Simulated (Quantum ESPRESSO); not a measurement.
# Magnetic state of BaMn2As2 from several starts

Aim: find out which collinear order of BaMn2As2 costs least.

Method: LDA; plane waves with GBRV 1.5 LDA potentials, no spin-orbit coupling, in Quantum ESPRESSO 7.5.

The experiments to compare with:

For BaMn2As2, tetragonal ThCr2Si2-type (bulk crystal), “Pressure Induced Metallization of BaMn2As2” (2011, arxiv:1110.4969) quotes earlier work: moment (local ordered moment per Mn) about 3.88 μB [literature value quoted in the introduction, from another sample].

## Step 1: The structure

Symmetry: I4/mmm, No. 139, tetragonal system. The conventional cell has a = 4.264 Å, b = 4.264 Å, c = 13.381 Å, α = 90.00°, β = 90.00°, γ = 90.00°. Ba has 8 As at 3.54 Å nearest. Nearest to Mn lie 4 As at 2.61 Å. Nearest to As lie 4 Mn at 2.61 Å and 4 Ba at 3.54 Å. Farther neighbours are not listed.

The cell comes from Materials Project 2023-11-01, a database of computed structures, and need not be the stable phase.

## Step 2: Run 1 (ferro ++)

The signs are those of the starting moments on the seeded atoms, the atoms that are given a moment.

pw.in reads:

```
&CONTROL
  calculation = 'scf'
  prefix = 'pwscf'
  outdir = './tmp'
  pseudo_dir = './pseudo'
  disk_io = 'nowf'
/
&SYSTEM
  ibrav = 0
  nat = 5
  ntyp = 3
  ecutwfc = 40
  ecutrho = 280
  nbnd = 38
  occupations = 'smearing'
  smearing = 'fd'
  degauss = 0.00734986
  nspin = 2
  starting_magnetization(1) = 0
  starting_magnetization(2) = 0.2333
  starting_magnetization(3) = 0
/
&ELECTRONS
  conv_thr = 1d-08
  electron_maxstep = 150
  mixing_beta = 0.3
/
ATOMIC_SPECIES
Ba    137.3270 ba_lda_v1.uspp.F.UPF
Mn     54.9380 mn_lda_v1.5.uspp.F.UPF
As     74.9216 as_lda_v1.uspp.F.UPF
CELL_PARAMETERS angstrom
  -2.1318397545    2.1318397545    6.6904855244
   2.1318397545   -2.1318397545    6.6904855244
   2.1318397545    2.1318397545   -6.6904855244
ATOMIC_POSITIONS crystal
Ba      0.0000000000    0.0000000000    0.0000000000
Mn      0.7500000000    0.2500000000    0.5000000000
Mn      0.2500000000    0.7500000000    0.5000000000
As      0.6380767200    0.6380767200    0.0000000000
As      0.3619232800    0.3619232800    0.0000000000
K_POINTS automatic
8 8 8 0 0 0
```

Launch:

```bash
OMP_NUM_THREADS=1 mpirun -n 4 pw.x -nk 4 -in pw.in > pw.out
```

Output:

```text
Program PWSCF v.7.5 starts

     Message from routine setup:
     using ibrav=0 with symmetry is DISCOURAGED, use correct ibrav instead

     K-points division:     npool     =       4
     Subspace diagonalization in iterative solution of the eigenvalue problem:

     G-vector sticks info
     --------------------
     sticks:   dense  smooth     PW     G-vecs:    dense   smooth      PW
     Sum        3205    1821    643                64911    28015    5807

     Using Slab Decomposition

     bravais-lattice index     =            0
     lattice parameter (alat)  =      13.8676  a.u.
     unit-cell volume          =     820.7735 (a.u.)^3
     number of atoms/cell      =            5
     number of atomic types    =            3
     number of electrons       =        50.00
     number of Kohn-Sham states=           38
     kinetic-energy cutoff     =      40.0000  Ry
     charge density cutoff     =     280.0000  Ry
     scf convergence threshold =      1.0E-08
     mixing beta               =       0.3000
     number of iterations used =            8  plain     mixing
     Exchange-correlation= SLA  PZ   NOGX NOGC
                           (   1   1   0   0   0   0   0)

     celldm(1)=  13.867561  celldm(2)=   0.000000  celldm(3)=   0.000000
     celldm(4)=   0.000000  celldm(5)=   0.000000  celldm(6)=   0.000000

     crystal axes: (cart. coord. in units of alat)
               a(1) = (  -0.290505   0.290505   0.911709 )
               a(2) = (   0.290505  -0.290505   0.911709 )
               a(3) = (   0.290505   0.290505  -0.911709 )

     reciprocal axes: (cart. coord. in units 2 pi/alat)
               b(1) = ( -0.000000  1.721142  0.548420 )
               b(2) = (  1.721142 -0.000000  0.548420 )
               b(3) = (  1.721142  1.721142  0.000000 )

     PseudoPot. # 1 for Ba read from file:
     ba_lda_v1.uspp.F.UPF
     Pseudo is Ultrasoft + core correction, Zval = 10.0
     Generated by new atomic code, or converted to UPF format
     Using radial grid of  907 points,  7 beta functions with:
                l(1) =   0
                l(2) =   0
                l(3) =   1
                l(4) =   1
                l(5) =   2
                l(6) =   2
                l(7) =   3
     Q(r) pseudized with  6 coefficients,  rinner =    1.700   1.700   1.700
                                                       1.700   1.700   1.700
                                                       1.700

     PseudoPot. # 2 for Mn read from file:
     mn_lda_v1.5.uspp.F.UPF
     Pseudo is Ultrasoft + core correction, Zval = 15.0
     Generated by new atomic code, or converted to UPF format
     Using radial grid of  859 points,  6 beta functions with:
                l(1) =   0
                l(2) =   0
                l(3) =   1
                l(4) =   1
                l(5) =   2
                l(6) =   2
     Q(r) pseudized with  8 coefficients,  rinner =    0.950   0.950   0.950
                                                       0.950   0.950

     PseudoPot. # 3 for As read from file:
     as_lda_v1.uspp.F.UPF
     Pseudo is Ultrasoft + core correction, Zval =  5.0
     Generated by new atomic code, or converted to UPF format
     Using radial grid of  875 points,  6 beta functions with:
                l(1) =   0
                l(2) =   0
                l(3) =   1
                l(4) =   1
                l(5) =   2
                l(6) =   2
     Q(r) pseudized with  8 coefficients,  rinner =    1.300   1.300   1.300
                                                       1.300   1.300

     atomic species   valence    mass     pseudopotential
     Ba               10.00   137.32700     Ba( 1.00)
     Mn               15.00    54.93800     Mn( 1.00)
     As                5.00    74.92160     As( 1.00)

     Starting magnetic structure
     atomic species   magnetization
     Ba              0.000
     Mn              0.233
     As              0.000

     16 Sym. Ops., with inversion, found

   Cartesian axes

     site n.     atom                  positions (alat units)
         1        Ba     tau(   1) = (   0.0000000   0.0000000   0.0000000  )
         2        Mn     tau(   2) = (   0.0000000   0.2905048   0.4558547  )
         3        Mn     tau(   3) = (   0.2905048   0.0000000   0.4558547  )
         4        As     tau(   4) = (  -0.0000000  -0.0000000   1.1634810  )
         5        As     tau(   5) = (  -0.0000000  -0.0000000   0.6599377  )

     number of k points=    59  Fermi-Dirac smearing, width (Ry)=  0.0073
                       cart. coord. in units 2pi/alat
        k(    1) = (   0.0000000   0.0000000   0.0000000), wk =   0.0019531
        k(    2) = (   0.2151427   0.2151427   0.0000000), wk =   0.0078125
        k(    3) = (   0.4302855   0.4302855   0.0000000), wk =   0.0078125
        k(    4) = (   0.6454282   0.6454282   0.0000000), wk =   0.0078125
        k(    5) = (  -0.8605710  -0.8605710   0.0000000), wk =   0.0039062
        [... 54 further k-points ...]

     Dense  grid:    64911 G-vectors     FFT dimensions: (  75,  75,  75)

     Smooth grid:    28015 G-vectors     FFT dimensions: (  60,  60,  60)

     Check: negative core charge=   -0.000019
     Generating pointlists ...
     new r_m :   0.1988 (alat units)  2.7563 (a.u.) for type    1
     new r_m :   0.1464 (alat units)  2.0309 (a.u.) for type    2
     new r_m :   0.1464 (alat units)  2.0309 (a.u.) for type    3

     Initial potential from superposition of free atoms

     starting charge      48.9867, renormalised to      50.0000

     negative rho (up, down):  5.026E-02 5.027E-02
     Starting wfcs are   47 randomized atomic wfcs

     Self-consistent Calculation

     iteration #  1     ecut=    40.00 Ry     beta= 0.30
     Davidson diagonalization with overlap
     ethr =  1.00E-02,  avg # of iterations =  2.8

     negative rho (up, down):  4.841E-02 4.847E-02

     total energy              =    -572.07305153 Ry
     estimated scf accuracy    <       1.36509018 Ry

     total magnetization       =     6.16 Bohr mag/cell
     absolute magnetization    =     6.43 Bohr mag/cell

     iteration #  2     ecut=    40.00 Ry     beta= 0.30
     Davidson diagonalization with overlap
     ethr =  2.73E-03,  avg # of iterations =  2.3

     negative rho (up, down):  4.803E-02 4.810E-02

     total energy              =    -572.10297958 Ry
     estimated scf accuracy    <       2.79853268 Ry

     total magnetization       =     4.80 Bohr mag/cell
     absolute magnetization    =     5.61 Bohr mag/cell

     iteration #  3     ecut=    40.00 Ry     beta= 0.30
     Davidson diagonalization with overlap
     ethr =  2.73E-03,  avg # of iterations =  1.4

     negative rho (up, down):  4.681E-02 4.699E-02

     total energy              =    -572.42724112 Ry
     estimated scf accuracy    <       0.11060174 Ry

     total magnetization       =     6.91 Bohr mag/cell
     absolute magnetization    =     7.18 Bohr mag/cell

     [... further iterations left out ...]

     iteration #  9     ecut=    40.00 Ry     beta= 0.30
     Davidson diagonalization with overlap
     ethr =  9.67E-08,  avg # of iterations =  3.4

     negative rho (up, down):  4.497E-02 4.553E-02

     total energy              =    -572.44146466 Ry
     estimated scf accuracy    <       0.00001037 Ry

     total magnetization       =     7.30 Bohr mag/cell
     absolute magnetization    =     7.65 Bohr mag/cell

     iteration # 10     ecut=    40.00 Ry     beta= 0.30
     Davidson diagonalization with overlap
     ethr =  2.07E-08,  avg # of iterations =  4.4

     negative rho (up, down):  4.498E-02 4.553E-02

     total energy              =    -572.44147251 Ry
     estimated scf accuracy    <       0.00000091 Ry

     total magnetization       =     7.33 Bohr mag/cell
     absolute magnetization    =     7.67 Bohr mag/cell

     iteration # 11     ecut=    40.00 Ry     beta= 0.30
     Davidson diagonalization with overlap
     ethr =  1.83E-09,  avg # of iterations =  4.6

     negative rho (up, down):  4.498E-02 4.553E-02

     total energy              =    -572.44147318 Ry
     estimated scf accuracy    <       0.00000016 Ry

     total magnetization       =     7.33 Bohr mag/cell
     absolute magnetization    =     7.67 Bohr mag/cell

     iteration # 12     ecut=    40.00 Ry     beta= 0.30
     Davidson diagonalization with overlap
     ethr =  3.24E-10,  avg # of iterations =  2.7

     negative rho (up, down):  4.498E-02 4.553E-02

     Magnetic moment per site  (integrated on atomic sphere of radius R)
     atom   1 (R=0.199)  charge=  8.0189  magn=  0.0377
     atom   2 (R=0.146)  charge= 13.3315  magn=  3.4208
     atom   3 (R=0.146)  charge= 13.3315  magn=  3.4208
     atom   4 (R=0.146)  charge=  3.0603  magn= -0.0581
     atom   5 (R=0.146)  charge=  3.0603  magn= -0.0581

     End of self-consistent calculation

     Number of k-points >= 100: set verbosity='high' to print the bands.

     the Fermi energy is     8.8185 ev

!    total energy              =    -572.44147322 Ry
     estimated scf accuracy    <          8.9E-09 Ry
     smearing contrib. (-TS)   =      -0.01278659 Ry
     internal energy E=F+TS    =    -572.42868663 Ry

     The total energy is F=E-TS. E is the sum of the following terms:
     one-electron contribution =    -375.09352594 Ry
     hartree contribution      =     203.94500068 Ry
     xc contribution           =    -142.40467714 Ry
     ewald contribution        =    -258.87548423 Ry

     total magnetization       =     7.33 Bohr mag/cell
     absolute magnetization    =     7.67 Bohr mag/cell

     convergence has been achieved in  12 iterations

=------------------------------------------------------------------------------=
   JOB DONE.
=------------------------------------------------------------------------------=
```

The job ended after 2.3 min (4 MPI ranks of Intel Xeon Platinum 8375C at 2.90GHz (Ice Lake), shared host; peak memory 0.87 GiB).

Spin moment in the atom's sphere by atom:

| atom | spin moment in the atom's sphere (μB) |
| --- | --- |
| Ba1 | 0.04 |
| Mn2 | 3.42 |
| Mn3 | 3.42 |
| As4 | -0.06 |
| As5 | -0.06 |

Read from the output:

| Item | Value |
| --- | --- |
| smearing term TS | 0.1740 eV |
| magnetization | 7.33 μB |
| absolute magnetization | 7.672 μB |
| final state | ferromagnetic |

Spin density in the ac plane of the conventional cell at fractional y = 0.000, with atoms of Ba and Mn and As within 0.2 Å of it.

Ten even steps from '_' (0.0 e/Å³) to '@' (4.5 e/Å³), each cell a mean:
```
____________________________
____________________________
____________________________
____________________________
____________....____________
__________::##@@++..________
__________..++##--..________
____________________________
____________________________
____________________________
____________________________
____________________________
____________________________
____________________________
____________________________
____________________________
____________....____________
__________::%%@@++..________
__________..++##--..________
____________________________
____________________________
____________________________
____________________________
____________________________
```
Columns run along a (4.3 Å), rows up along c (13.4 Å), edges of the conventional cell, whose origin can differ from the input's. Atoms in or near the plane, at fractional coordinates: Ba at (0.00, 0.00), Mn at (0.50, 0.75), Mn at (0.50, 0.25), As at (0.00, 0.64), As at (0.00, 0.36).

Valence density in the ac plane of the conventional cell at fractional y = 0.000, with atoms of Ba and Mn and As within 0.2 Å of it. It is the smooth field of the valence electrons, not physical close to the nuclei.

Values in e/Å³, 24 rows by 14 columns, each cell a mean:
```
 0  1  1  1  0  0  0  0  0  0  0  1  1  1
 1  1  1  0  0  0  0  0  0  0  0  0  1  1
 0  0  0  0  0  0  0  0  0  0  0  0  0  0
 0  0  0  0  0  0  0  0  0  0  0  0  0  0
 0  0  0  0  0  1  2  2  1  0  0  0  0  0
 0  0  0  0  1  5 14 14 10  2  0  0  0  0
 0  0  0  0  1  3 11 12  7  1  0  0  0  0
 0  0  1  0  0  0  1  1  1  0  0  0  1  0
 2  0  1  0  0  0  0  0  0  0  0  1  0  1
 0  0  0  0  0  0  0  0  0  0  0  0  1  0
 0  0  0  0  0  0  0  0  0  0  0  0  0  0
 0  0  0  0  0  0  0  0  0  0  0  0  0  0
 0  0  0  0  0  0  0  0  0  0  0  0  0  0
 0  0  0  0  0  0  0  0  0  0  0  0  0  0
 1  0  1  0  0  0  0  0  0  0  0  0  0  0
 1  0  1  0  0  0  0  0  0  0  0  1  0  1
 0  0  0  0  0  1  2  2  1  0  0  0  0  0
 0  0  0  0  1  5 14 14 10  2  0  0  0  0
 0  0  0  0  1  3 11 12  7  1  0  0  0  0
 0  0  0  0  0  0  1  1  0  0  0  0  0  0
 0  0  0  0  0  0  0  0  0  0  0  0  0  0
 0  0  0  0  0  0  0  0  0  0  0  0  0  0
 1  1  1  0  0  0  0  0  0  0  0  1  1  1
-1  1  1  1  0  0  0  0  0  0  0  1  1  0
```
Columns run along a (4.3 Å), rows up along c (13.4 Å), edges of the conventional cell, whose origin can differ from the input's. Atoms in or near the plane, at fractional coordinates: Ba at (0.00, 0.00), Mn at (0.50, 0.75), Mn at (0.50, 0.25), As at (0.00, 0.64), As at (0.00, 0.36).

(Continued in part 2 of 2.)

[Logs and program files are shortened in this print: banners, set-up blocks, solver, clock and traceback lines can be left out without a mark of their own.]

[Logs are printed without paths, hosts, clocks, repeated set-up lines and the standing remarks that a program may print on its own settings, such as how far it seeks lower states.]

[Hosts, paths, dates, database ids (printed as entryN), source tags and the programs' standing remarks are cut or masked in the printed files.]

[Where a cell is said to come from a database of computed structures, the database is the Materials Project.]
